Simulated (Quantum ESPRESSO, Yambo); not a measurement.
Related calculations, starting from WS2 (Tungstenite).

```
W S
1.0
     3.15320    0.00000    0.00000
    -1.57660    2.73075    0.00000
     0.00000    0.00000   12.32300
W S
2 4
Direct
  0.33333 0.66667 0.25000
  0.66667 0.33333 0.75000
  0.33333 0.66667 0.62250
  0.66667 0.33333 0.12250
  0.33333 0.66667 0.87750
  0.66667 0.33333 0.37750
```

The cell and positions come from the Crystallography Open Database and are kept as given unless a step says otherwise. Spin-orbit coupling is left out unless a run names it.

G0W0 on PBE (6×6×2 mesh, Godby-Needs plasmon pole) with the screening cutoff raised and the other setting held. Program: Yambo 5.3.0.

```csv
run,1000 × cutoff^(−3/2) (eV^(−3/2)),G0W0 gap (eV)
"106 bands, screening to 204.1 eV",0.343,1.366
"106 bands, screening to 129.3 eV",0.6801,1.348
"106 bands, screening to 68 eV",1.783,1.279
"106 bands, screening to 40.8 eV",3.837,1.260
```

**Question.** Fit the values against 1000 × cutoff^(−3/2) by a straight line and predict the withheld run, 106 bands, screening to 163.3 eV (1000 × cutoff^(−3/2) = 0.4792). How good is the prediction?

Least squares: the means are x = 1.661 and y = 1.313 eV; Σ(x − x̄)(y − ȳ) = -0.2245 and Σ(x − x̄)² = 7.45, so the slope is -0.03014.

G0W0: 1.363 −0.0301 x eV, with an r.m.s. residual of 0.018 eV. It predicts 1.349 eV; the run gave 1.361 eV, a miss of +0.012 eV, 11 % of the range of the series. The form holds roughly.

With all rows in place the slope between neighbours lies between -0.06425 and -0.00909, so the series is no line and its intercept is not to be trusted; the two rows nearest to it give 1.379 eV.

Bands and cutoff are coupled, so one setting never gives the basis limit.

Limits: not at the basis limit; no spin-orbit coupling; coarse k mesh.

Measured cost of this study's runs, whether or not they are used above (PBE, WS2, 6 atoms, k-mesh 6×6×2, cutoff 62 Ry), on shared hosts:

| program | run | bands | hardware | wall time |
| --- | --- | --- | --- | --- |
| Quantum ESPRESSO's pw.x | SCF | – | 8 MPI ranks of Arm Neoverse V2 | 9.9 s |
| Quantum ESPRESSO's pw.x | states at fixed density | 342 | 8 MPI ranks of Arm Neoverse V2 | 66 s |

Each time is that of one step. Some steps read the files of earlier runs, which need not all be listed here.

[Paths, hosts, dates, memory and timing lines, banners, echoed tables and standing remarks are left out of the program output.]

[Logs are printed without paths, hosts, clocks, repeated set-up lines and the standing remarks that a program may print on its own settings, such as how far it seeks lower states.]

[Runs of the session that timed out or met a known fault of the program may be left out.]

[Hosts, paths, dates, database ids (printed as entryN), source tags and the programs' standing remarks are cut or masked in the printed files.]

[This study's Quantum ESPRESSO runs used version 7.5.]
